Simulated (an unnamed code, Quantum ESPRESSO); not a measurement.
**MoS2: valence-band photoemission**

Aim: the valence spectrum of MoS2 from He I to hard X-rays, and which orbitals make each feature.

From the literature, measured:
- Spin–orbit splitting, A-B exciton energy splitting at K from reflectance (includes interlayer contribution): 0.19 eV (optical reflectance, Lorentz oscillator lineshape fit; undoped bulk single crystal; 4.5 K; A-B exciton splitting in bulk, includes interlayer coupling and exciton binding differences; not the pure spin-orbit splitting). “Reconfiguring crystal and electronic structures of MoS2 by substitutional doping”, 2018, pmc:5768716.
- Spin–orbit splitting, Mo 3d5/2-3d3/2 core-level splitting: 3.13 eV (XPS, Al K-alpha; commercial bulk powder; core-level splitting from a fitted doublet, not a valence-band splitting). “X-ray Characterizations of Exfoliated MoS2 Produced by Microwave-Assisted Liquid-Phase Exfoliation”, 2024, pmc:11355266.

Main program and level: the unnamed code and Quantum ESPRESSO 7.5; DFT, PBE, plane-wave PAW, default files, scalar-relativistic, in the first sound run; inputs show where later runs differ.

The database entry behind the starting cell differs from later determinations by our own check (about 0.3 % long), so it need not match the best structure at ambient conditions.

### Step 1. The structure

Symmetry: P6_3/mmc, No. 194, hexagonal system. The conventional cell has a = 3.169 Å, b = 3.169 Å, c = 12.324 Å, α = 90.00°, β = 90.00°, γ = 120.00°. Mo has 6 S at 2.41 Å nearest. S has 3 Mo at 2.41 Å nearest. Farther neighbours and most contacts between anions are not listed.

### Step 2. Self-consistent run, DOS and bands

The base run gives the projected DOS, from which the spectra are built. The DOS is taken on a denser mesh than the density.

Input file input.yaml:

```yaml
crystal:
  lattice:
    - [3.169, 0.0, 0.0]
    - [-1.5845, 2.7444345046, 0.0]
    - [0.0, 0.0, 12.324]
  atoms:
    - { symbol: Mo, position: [0.6666666667, 0.3333333333, 0.75] }
    - { symbol: Mo, position: [0.3333333333, 0.6666666667, 0.25] }
    - { symbol: S, position: [0.6666666667, 0.3333333333, 0.377] }
    - { symbol: S, position: [0.3333333333, 0.6666666667, 0.877] }
    - { symbol: S, position: [0.6666666667, 0.3333333333, 0.123] }
    - { symbol: S, position: [0.3333333333, 0.6666666667, 0.623] }
kpoints:
  mp_grid: { grid: [12, 12, 2] }
  band_path:
    path:
      - [[0.0, 0.0, 0.0], [0.5, 0.0, 0.0], [0.333333, 0.333333, 0.0], [0.0, 0.0, 0.0], [0.0, 0.0, 0.5], [0.5, 0.0, 0.5], [0.333333, 0.333333, 0.5], [0.0, 0.0, 0.5]]
      - [[0.5, 0.0, 0.5], [0.5, 0.0, 0.0]]
      - [[0.333333, 0.333333, 0.5], [0.333333, 0.333333, 0.0]]
    npoints: 10
scf:
  occupations: { method: fermi_dirac, width: 0.02 }
  n_extra_bands: 16
hamiltonian:
  xc: pbe
  pseudopotentials: { kind: paw }
output:
  forces: true
  stress: true
  dos:
    projected: true
    de: 0.05
    e_range: [-30, 12]
    nscf_kmesh: { grid: [18, 18, 4] }
  fatbands: true
  write_density: true
  write_potential: true
  elf: true
  volumetric_format: npy
```

Launch:

```
$ dft run input.yaml --threads 4 --pin off --max-ram 12288MiB --backend cpu --events-out ev --progress --plain --runs-dir out
```

Numbers of over 12 decimals in the logs are rounded to 6 here.

The log of the run:

```text
scf.n_extra_bands = 16 over 26 filled bands (N_el = 52.0): the run solves 42 bands
Engine: dft, x86_64-unknown-linux-gnu
Pseudopotentials: kind: paw
Pseudopotential: Mo, paw, valence charge 14, recommended cutoff 420 eV (normal), Mo.paw
Pseudopotential: S, paw, valence charge 6, recommended cutoff 420 eV (normal), S.paw
Functional definition: PBE
  parameter kappa = 0.804
  parameter beta = 0.066725
  exchange = pbe_x(kappa = kappa, mu = beta*pi^2/3)
  correlation = pbe_c(beta = beta)
Crystal: 6 atoms, lattice volume = 107.183 Å³
Basis set: ecut = 420 eV, 2081 PW (Γ), exchange–correlation on 48×48×180 points (8 copies of the dense FFT grid, shifted against one another)
Bands: 42, of which v1, the nominal top of the filled ones, is band 26 counted from 1 (25 counted from 0)
Symmetry: 24 space group operations
Space group: P63/mmc (ITA 194), of the structure as read, at distance tolerance 4.8e-5 Å
k-points: 38 of 288
Non-local potential: Mo, projectors of the file, l = 0: 3, l = 1: 2, l = 2: 2, l = 3: 1
Non-local potential: S, projectors of the file, l = 0: 2, l = 1: 2, l = 2: 2
PAW form: soft (Blöchl's): semilocal exchange-correlation on the pseudo side does not see the compensation charge
PAW one-centre angular grid: Mo, 590 points (default); XC on 64 Gauss nodes
PAW one-centre angular grid: S, 110 points (default); XC on 64 Gauss nodes
Initial density: superposition of atomic densities (neutral atoms: chi_scale 0, normalization atom), corrected by the library's trained network
Initial wavefunctions: pseudopotential atomic-orbital guess
Functional: x = pbe(κ = 0.804, μ = 0.219515), c = pbe(β = 0.066725)
SCF iter   1: F=—  HF=-13525.527662 eV  |F-HF|=—  |Δ(HF+E_count)|=         —  Δρ=5.48e-3  dr2=7.92e-3  ethr=1.77e-3  ⟨swp⟩=6.3  Hψ=7188  notcnv=0  defer=54
preconditioner: auto → Resta (q_TF=auto, 2.418 Å⁻¹)  ε∞=4.8  [insulator: Δε(μ)=0.888 eV  Ē_g=11.061 eV  σ=0.020 eV  W_gap=1.00  n_scr=26 (ndim 8)  ℏωp=21.5 eV  f_vac=0.016  D(μ)=0.00/eV (n_scr^D=0)  ε∞_Penn≈4.8]
SCF iter   2: F=—  HF=-13525.536361 eV  |F-HF|=—  |Δ(HF+E_count)|=   8.70e-3  Δρ=3.12e-3  dr2=2.62e-3  ethr=1.52e-5  ⟨swp⟩=2.0  Hψ=2870  notcnv=0  defer=304
SCF iter   3: F=—  HF=-13525.541192 eV  |F-HF|=—  |Δ(HF+E_count)|=   4.83e-3  Δρ=1.24e-3  dr2=3.48e-3  ethr=5.03e-6  ⟨swp⟩=2.1  Hψ=2164  notcnv=0  defer=304
SCF iter   4: F=—  HF=-13525.540931 eV  |F-HF|=—  |Δ(HF+E_count)|=   2.61e-4  Δρ=1.38e-4  dr2=3.51e-5  ethr=5.03e-6  ⟨swp⟩=2.2  Hψ=1495  notcnv=0  defer=304
SCF iter   5: F=—  HF=-13525.541069 eV  |F-HF|=—  |Δ(HF+E_count)|=   1.38e-4  Δρ=6.29e-5  dr2=4.49e-6  ethr=6.75e-8  ⟨swp⟩=2.2  Hψ=1754  notcnv=0  defer=304
SCF iter   6: F=—  HF=-13525.541072 eV  |F-HF|=—  |Δ(HF+E_count)|=   2.98e-6  Δρ=1.25e-5  dr2=4.35e-7  ethr=8.63e-9  ⟨swp⟩=2.0  Hψ=1830  notcnv=0  defer=304
SCF iter   7: F=-13525.541072 eV  HF=-13525.541072 eV  |F-HF|=1.17e-8  |Δ(HF+E_count)|=   7.35e-9  Δρ=3.02e-6  dr2=2.30e-8  ethr=1.92e-10  ⟨swp⟩=14.6  Hψ=10632  notcnv=0
SCF 1 converged in 7 iterations: F = -13525.541072 eV  dr2 = 2.30e-8
  greatest PAW one-centre occupation: 0.998 electrons in one spin orbital (limit 2), on the Mo atom at site 1 (counted from 0), in its partial waves of l = 0
NSCF: frozen V_eff on 93 k-points
NSCF: frozen V_eff on 111 k-points
SCF converged after 7 iterations
Free energy (F): -13525.541072 eV
Harris-Foulkes:  -13525.541072 eV  (|F-HF|=1.17e-8)
Internal energy: -13525.541072 eV  (E = F + TS)
E sigma→0 (E₀):  -13525.541072 eV
Fermi energy:    11.321623 eV
--- Per-component energies (eV) ---
  E_band       = -312.453364
  E_kinetic    = 1312.078105
  E_local      = -3923.158748  (includes V_loc(G=0)·N_el)
  E_nonlocal   = 398.372619
  E_hartree    = 1508.571047
  E_xc         = -757.135224
  E_vxc        = -810.202247  (∫ρ·V_xc dr)
  E_paw        = -8803.052507  (= ΣΔE_a)
  E_vpaw       = -306.676379  (= ΣTr[D̂ρ^β])
  E_aug_tail   = 0.000083  (compensation charges beyond the density's cutoff)
  E_ewald      = -3261.216446
  E_smearing   = -0.000000  (= −TS)
  E_closure    = 0.000000  (closes the sum)
  Σ components = -13525.541072   (vs F -13525.541072, Δ=0.00e0)
--- Forces (eV/Å), atoms counted from 1 ---
  atom   1  Mo     0.00000000     0.00000000     0.00000000
  atom   2  Mo    -0.00000000    -0.00000000     0.00000000
  atom   3  S      0.00000000    -0.00000000    -0.06541129
  atom   4  S      0.00000000     0.00000000    -0.06541129
  atom   5  S      0.00000000    -0.00000000     0.06541129
  atom   6  S     -0.00000000     0.00000000     0.06541129
  max |Σ_I F_I| component: 1.85e-17 eV/Å
--- Stress (GPa, compression-positive) ---
        1.850151       0.000000      -0.000000
        0.000000       1.850151       0.000000
       -0.000000       0.000000       2.268752
  P = ⅓ Tr σ = 1.9897 GPa (19.897 kbar)
--- Band table (eV; the first three rows and the last of 38) ---
  k-point 0: bands = [... 22 lower, 8.7672, 9.7121, 9.7501, 10.8974, 12.9945, 12.9945, 13.0225, 13.0225, ... 12 higher]
  k-point 1: bands = [... 22 lower, 8.7439, 8.7439, 10.6308, 10.6308, 12.9999, 12.9999, 12.9999, 12.9999, ... 12 higher]
  k-point 2: bands = [... 22 lower, 8.8483, 9.7596, 9.8535, 10.6930, 12.8779, 12.9186, 12.9824, 13.0320, ... 12 higher]
  k-point 37: bands = [... 22 lower, 8.0259, 8.0259, 10.2004, 10.2004, 11.9460, 11.9460, 13.1987, 13.1987, ... 12 higher]
```

Run time: 6.4 s. Hardware: 4 threads of Intel Xeon Platinum 8488C (Sapphire Rapids), shared host; peak memory 0.66 GiB.

This step gave:

- free energy: -13525.5411 eV
- Fermi energy: 11.32 eV
- symmetry operations: 24
- pressure: 1.990 GPa
- gap on the k-mesh: 0.8845 eV
- zero of energy: valence-band maximum
- share of occupied states in no projected shell: 0.0107 of the occupied states in the window
- gap on the path: 0.8845 eV
- least direct gap on the path: 1.654 eV
- valence top on path: 0 eV

The electronic bands at the labelled points (eV, zero at the valence-band maximum; v1 is the highest filled band, c1 the lowest empty one):

```tsv
point	v4	v3	v2	v1	c1	c2	c3	c4
Γ	-2.13	-1.19	-1.15	0.00	2.10	2.10	2.12	2.12
halfway	-2.30	-1.60	-1.49	-1.36	1.21	1.59	1.80	2.04
M	-1.73	-1.53	-1.40	-1.28	1.60	1.64	2.00	2.25
halfway	-2.78	-2.34	-1.09	-0.91	1.45	1.56	2.30	2.41
K	-2.69	-2.69	-0.77	-0.61	1.05	1.05	1.84	2.83
halfway	-1.80	-1.59	-1.49	-1.46	0.88	1.62	1.71	1.80
Γ	-2.13	-1.19	-1.15	0.00	2.10	2.10	2.12	2.12
halfway	-2.14	-1.84	-0.63	-0.06	2.10	2.10	2.12	2.12
A	-2.15	-2.15	-0.27	-0.27	2.10	2.10	2.10	2.10
halfway	-2.05	-2.05	-1.38	-1.38	1.55	1.55	1.69	1.69
L	-1.63	-1.63	-1.33	-1.33	1.62	1.62	2.14	2.14
halfway	-2.60	-2.60	-0.99	-0.99	1.50	1.50	2.33	2.33
H	-2.87	-2.87	-0.70	-0.70	1.05	1.05	2.30	2.30
halfway	-1.75	-1.75	-1.47	-1.47	1.22	1.22	1.81	1.81
A	-2.15	-2.15	-0.27	-0.27	2.10	2.10	2.10	2.10
jump to L	-1.63	-1.63	-1.33	-1.33	1.62	1.62	2.14	2.14
halfway	-1.70	-1.56	-1.38	-1.29	1.60	1.63	2.04	2.22
M	-1.73	-1.53	-1.40	-1.28	1.60	1.64	2.00	2.25
jump to H	-2.87	-2.87	-0.70	-0.70	1.05	1.05	2.30	2.30
halfway	-2.77	-2.77	-0.75	-0.64	1.05	1.05	1.97	2.68
K	-2.69	-2.69	-0.77	-0.61	1.05	1.05	1.84	2.83
```

Of the projections kept (Mo s, Mo d, S s, S p, not projected), the largest for each band there; the rest of the weight can lie on other orbitals:

```tsv
point	v4	v3	v2	v1	c1	c2	c3	c4
Γ	Mo d 0.57	S p 0.98	Mo d 0.65	Mo d 0.57	S p 0.56	S p 0.56	S p 0.57	S p 0.57
M	S p 0.91	S p 0.89	S p 0.46	Mo d 0.56	Mo d 0.93	Mo d 0.92	Mo d 0.76	Mo d 0.74
K	S p 0.70	S p 0.70	Mo d 0.81	Mo d 0.79	Mo d 0.79	Mo d 0.79	Mo d 0.45	Mo d 0.60
Γ	Mo d 0.57	S p 0.98	Mo d 0.65	Mo d 0.57	S p 0.56	S p 0.56	S p 0.57	S p 0.57
A	Mo d 0.57	Mo d 0.57	Mo d 0.50	Mo d 0.50	S p 0.56	S p 0.56	S p 0.56	S p 0.56
L	S p 0.90	S p 0.90	Mo d 0.51	Mo d 0.51	Mo d 0.92	Mo d 0.92	Mo d 0.75	Mo d 0.75
```

The DOS has structure finer than the step of the table below, so its rows give means over 1 eV, whole bins alone (the curve runs from -16.4 to 8.50 eV). Peaks (eV: height): total -12.7: 11.1, -3.8: 9.88, 1.6: 10.6, 2.1: 11.5; S 3p -6.0: 5.17, -3.8: 5.77, -2.6: 5.98, 2.1: 4.44; Mo 4d -3.8: 3.74, -1.5: 4.67, 1.6: 7.69, 2.1: 6.31; S 3s -12.7: 8.92; Mo 5p* 7.7: 3.50.

* holds the states left over by the projection beside any projected weight of its own. The DOS by E, zero at the valence-band maximum; means over each step; values in states/eV/cell:

```tsv
E (eV)	total	S 3p	Mo 4d	S 3s	Mo 5p*	Mo 5s
-15	0.321	0.00638	0.00178	0.183	8.9e-4	0.128
-14	1.43	0.0566	0.0411	0.988	0.0138	0.330
-13	6.25	0.157	0.788	5.08	0.0552	0.158
-12	0	0	0	0	0	0
-11	0	0	0	0	0	0
-10	0	0	0	0	0	0
-9	0	0	0	0	0	0
-8	0	0	0	0	0	0
-7	0.177	0.116	0.0420	0.00634	0.00224	0.0103
-6	4.95	3.11	1.50	0.101	0.0732	0.162
-5	3.67	2.35	0.994	0.187	0.0624	0.0814
-4	5.95	3.59	1.93	0.236	0.103	0.101
-3	4.77	2.88	1.67	0.102	0.0955	0.0175
-2	4.81	3.45	1.13	0.0978	0.108	0.0222
-1	3.54	1.19	2.19	0.0527	0.0740	0.0301
0	0.127	0.0497	0.0685	0.00620	0.00158	6.2e-4
1	1.88	0.550	1.21	0.0323	0.0619	0.0229
2	7.91	2.67	4.73	0.148	0.274	0.0845
3	3.95	1.67	1.93	0.135	0.209	0.00742
4	2.27	0.958	1.06	0.142	0.103	0.00309
5	0.0406	0.00227	0.00133	4.2e-4	0.0167	0.0199
6	1.45	0.0990	0.0416	0.0599	0.798	0.447
7	2.53	0.182	0.0578	0.122	1.62	0.558
```

Sums over each group's atoms; a table of it gives point samples, which can step over narrow peaks. DOS of the group against E, zero at the valence-band maximum; values in states/eV:

```tsv
E (eV)	S3: S 3p	Mo1: Mo 4d	S3: S 3s	Mo1: Mo 5s
-16	0	0	0	0
-14	0.0523	0.0317	0.817	0.332
-12	0	0	0	0
-10	0	0	0	0
-8	0	0	0	0
-6	3.85	2.05	0.0965	0.197
-4	2.91	1.54	0.168	0.0760
-2	4.05	0.797	0.0819	0.0126
0	0.0174	0.0257	0.00241	3.1e-4
2	3.41	5.63	0.167	0.131
4	0.903	1.06	0.168	0.00432
6	0.112	0.0488	0.0675	0.514
8	0.167	0.0718	0.0785	0.405
```

This run's widths, added to any smearing of the DOS itself: Gaussian 0.3 eV, Lorentzian 0.1 eV. The intensity by binding energy, zero at the valence-band maximum; values in % of the maximum within 13 eV:

```tsv
binding energy (eV)	21.2 eV	60 eV	1253.6 eV	1486.7 eV	5414.7 eV
-1	0.506	0.412	0.248	0.223	0.0844
0	2.60	1.96	1.25	1.13	0.417
1	60.0	41.5	27.6	24.7	8.20
2	50.1	50.8	24.2	21.5	7.64
3	54.8	45.0	25.7	23.0	7.86
4	69.3	60.9	34.3	30.7	11.9
5	34.7	32.6	17.8	16.0	6.72
6	71.5	62.2	34.3	30.6	11.4
7	1.94	1.81	1.00	0.905	0.391
8	0.494	0.499	0.302	0.277	0.146
9	0.265	0.327	0.223	0.210	0.140
10	0.171	0.315	0.249	0.241	0.198
11	0.121	0.486	0.441	0.435	0.409
12	-	1.98	1.95	1.95	1.93
13	-	86.4	86.8	87.0	88.3
14	-	13.2	13.7	13.9	15.6
15	-	1.89	2.02	2.06	2.40
16	-	0.251	0.242	0.242	0.247
```

Maxima picked by a test of local sharpness, so broad peaks and shoulders can be missing; peaks within 0.45 eV of a curve's cut are left out. Valence peaks, by row:

```tsv
photon energy (eV)	binding energy (eV)	height (% of the maximum within 13 eV)	main shell	its share (%)
21.2	5.927	73.98	Mo 4d	64.29
21.2	4.477	69.48	Mo 4d	60.88
21.2	3.777	90.42	Mo 4d	67.02
21.2	2.577	85.32	Mo 4d	59.64
21.2	1.377	100	Mo 4d	84.5
60	12.83	100	S 3s	81.45
60	5.877	64.18	S 3p	55.16
60	4.477	65.86	S 3p	55.24
60	3.777	76.76	S 3p	52.06
60	2.577	77.79	S 3p	59.31
60	1.377	70.28	Mo 4d	68.79
1254	12.83	100	S 3s	86.11
1254	5.877	35.39	Mo 4d	59.6
1254	4.477	37.36	Mo 4d	50.23
1254	3.777	43.23	Mo 4d	62.19
1254	2.577	41.52	Mo 4d	54.38
1254	1.377	46.18	Mo 4d	81.18
1487	12.83	100	S 3s	87.5
1487	5.877	31.62	Mo 4d	59.8
1487	4.477	33.85	Mo 4d	49.69
1487	3.777	38.63	Mo 4d	62.39
1487	2.577	37.08	Mo 4d	54.59
1487	1.377	41.37	Mo 4d	81.23
5415	12.83	100	S 3s	95.54
5415	5.927	11.7	Mo 4d	49.45
5415	4.477	15.59	S 3s	37.32
5415	3.777	13.83	Mo 4d	53.3
5415	2.577	13.64	Mo 4d	45.4
5415	1.377	13.98	Mo 4d	73.53
```

Shapes are the site's partial DOS without matrix elements, which overweights lines from ligand s bands. The intensity by emission energy less the core level's binding energy, zero at the valence-band maximum; read off at these points; values in % of the unpolarised maximum:

```tsv
emission energy less the core level's binding energy (eV)	Mo L-beta2	S K-beta	S K-beta, E along x	S K-beta, E along y	S K-beta, E along z	S L2,3
-16.00	3.08	0.420	0.402	0.402	0.456	0.138
-15.50	3.92	0.521	0.490	0.490	0.583	0.263
-15.00	5.26	0.770	0.692	0.692	0.928	2.53
-14.50	7.52	1.33	1.18	1.18	1.62	10.1
-14.00	11.4	2.12	1.96	1.96	2.42	16.0
-13.50	17.0	3.30	3.11	3.11	3.69	42.0
-13.00	21.7	3.97	3.52	3.52	4.85	95.0
-12.90	21.9	3.81	3.32	3.32	4.79	99.6
-12.50	20.0	2.41	2.03	2.03	3.17	44.1
-12.00	14.3	1.29	1.18	1.18	1.51	1.76
-11.50	10.1	1.10	1.06	1.06	1.18	0.450
-11.00	8.03	1.14	1.12	1.12	1.18	0.237
-10.50	7.32	1.28	1.27	1.27	1.29	0.149
-10.00	7.38	1.50	1.50	1.50	1.49	0.104
-9.50	8.05	1.82	1.83	1.83	1.79	0.0778
-9.00	9.34	2.29	2.32	2.32	2.22	0.0618
-8.50	11.5	3.03	3.09	3.09	2.90	0.0518
-8.00	15.0	4.30	4.41	4.41	4.07	0.0466
-7.50	20.9	6.94	7.15	7.15	6.51	0.0473
-7.00	31.3	14.7	15.1	15.1	13.8	0.113
-6.50	47.3	39.2	41.7	41.7	34.2	0.877
-6.00	64.0	72.2	79.2	79.2	58.2	1.70
-5.70	70.6	77.1	85.7	85.7	59.9	1.91
-5.50	73.5	73.4	80.9	80.9	58.4	1.85
-5.00	79.8	69.6	66.1	66.1	76.4	2.67
-4.50	88.8	85.5	74.7	74.7	107	6.18
-4.00	97.0	90.2	91.9	91.9	86.8	3.57
-3.70	99.5	88.9	97.2	97.2	72.3	2.40
-3.50	100.0	83.7	92.7	92.7	65.9	1.70
-3.00	98.8	81.2	83.2	83.2	77.4	1.35
-2.50	96.4	99.5	89.9	89.9	119	2.99
-2.40	95.8	99.9	89.0	89.0	122	2.80
-2.00	94.8	88.2	76.0	76.0	113	1.52
-1.50	94.4	61.9	50.3	50.3	85.0	1.33
-1.00	82.2	36.9	29.3	29.3	52.0	0.799
-0.50	58.4	17.2	13.1	13.1	25.3	0.376
0.00	37.6	8.18	6.31	6.31	11.9	0.103
0.50	24.5	4.65	3.89	3.89	6.18	0.0178
1.00	17.0	3.16	2.75	2.75	3.99	0.0122
```

Sums over each group's atoms; left-over states aren't shared out by site. Site centres, by row:

```tsv
group	element	shell	occupied states	centre of occupied part (eV)	centre up to the window's top (eV)
Mo1	Mo	5s	1.042	-10.16	0.03636
Mo1	Mo	4d	10.36	-4.072	-1.045
S3	S	3s	7.039	-12.12	-10.52
S3	S	3p	16.95	-3.825	-2.008
```

Window up to 8.5 eV. Shell moments, by row:

```tsv
element	shell	occupied states an atom	centre of occupied part (eV)	rms width of occupied part (eV)	centre up to the window's top (eV)	rms width up to the window's top (eV)
Mo	5s	0.5211	-10.16	4.678	0.03636	8.782
Mo	5p*	0.2949	-4.538	3.511	6.035	3.722
Mo	4d	5.182	-4.072	3.081	-1.045	4
S	3s	1.76	-12.12	2.994	-10.52	5.702
S	3p	4.238	-3.825	1.891	-2.008	3.472
```

Electrostatic potential energy in the ac plane at fractional y = 0.333, with atoms of Mo and S within 0.2 Å of it. With pseudopotentials it is smooth inside the atoms' cores, unlike the true potential.

Ten even steps from '_' (-46 eV) to '@' (15 eV), each cell a mean:
```
@@@@@@@@@@@@@@@@@@@@@@@@@@@@@@@@
@@@@@@@@@@@@@@@@@@@@@@@@@@@@@@@@
%%%%####%%%%@@@@@@@@@@@@@@@@@@@@
%%%%%%%%%%%%%%%%%%%%%%%%%%%%%%%%
%%%%@@@@@@%%%%**==::::::::==**##
##%%@@@@%%%%**::____________..++
##%%@@@@%%%%**==..__________::**
%%%%%%%%%%%%%%##**++====++**##%%
%%%%####%%%%%%@@@@@@@@@@@@@@@@@@
@@%%%%%%%%%%@@@@@@@@@@@@@@@@@@@@
@@@@@@@@@@@@@@@@@@@@@@@@@@@@@@@@
@@@@@@@@@@@@@@@@@@@@@@@@@@@@@@@@
@@@@@@@@@@@@@@@@@@@@@@@@@@@@@@@@
@@@@@@@@@@@@@@%%**++====++**##%%
%%@@@@@@@@@@%%++----====--::==##
%%@@@@@@@@%%%%**==----------++##
%%%%%%%%%%%%%%%%%%##****####%%%%
##********##%%%%@@@@@@@@@@@@%%%%
####****####%%%%%%%%%%%%%%%%%%%%
%%%%%%%%%%%%%%%%**++====++**##%%
%%@@@@@@@@@@%%++----====--::==##
@@@@@@@@@@@@%%**------------++##
@@@@@@@@@@@@@@@@%%##****##%%%%@@
@@@@@@@@@@@@@@@@@@@@@@@@@@@@@@@@
```
Columns run along a (3.2 Å; values clipped at the 3rd and 97th percentile), rows up along c (12.3 Å). Atoms in or near the plane, at fractional coordinates: Mo at (0.67, 0.75), S at (0.67, 0.38), S at (0.67, 0.12).

ELF in the ac plane at fractional y = 0.333, with atoms of Mo and S within 0.2 Å of it. It is the smooth field of the valence electrons, not physical close to the nuclei.

Ten even steps from '0' (0.02) to '9' (0.93), each cell a mean:
```
1334321000000000
6777764210000024
7888876431111246
6777765422222235
3455432245666432
1222213677546774
1233212577667753
4566653223444323
7787776432111246
7788876421001135
4667653100000012
0111100000111000
1000013578998764
6200157999999998
7411368874113688
6311358885334788
3111124567667764
1233321122222221
1222222234444332
4211136787667876
7421368874102688
7310268986546898
4100136899999997
0000001245666431
```
Columns run along a (3.2 Å), rows up along c (12.3 Å). Atoms in or near the plane, at fractional coordinates: Mo at (0.67, 0.75), S at (0.67, 0.38), S at (0.67, 0.12).

(Continued in part 2 of 8.)

[Logs are printed without paths, hosts, clocks, repeated set-up lines and the standing remarks that a program may print on its own settings, such as how far it seeks lower states.]

[Hosts, paths, dates, database ids (printed as entryN), source tags and the programs' standing remarks are cut or masked in the printed files.]

[Maps of the electrostatic potential energy from the unnamed code leave out the sawtooth potential of an applied field or a dipole correction, so their vacuum need not be flat; work functions include it.]

[Peak lists hold at most the 14 tallest peaks of each spectrum; further lines can be left out.]
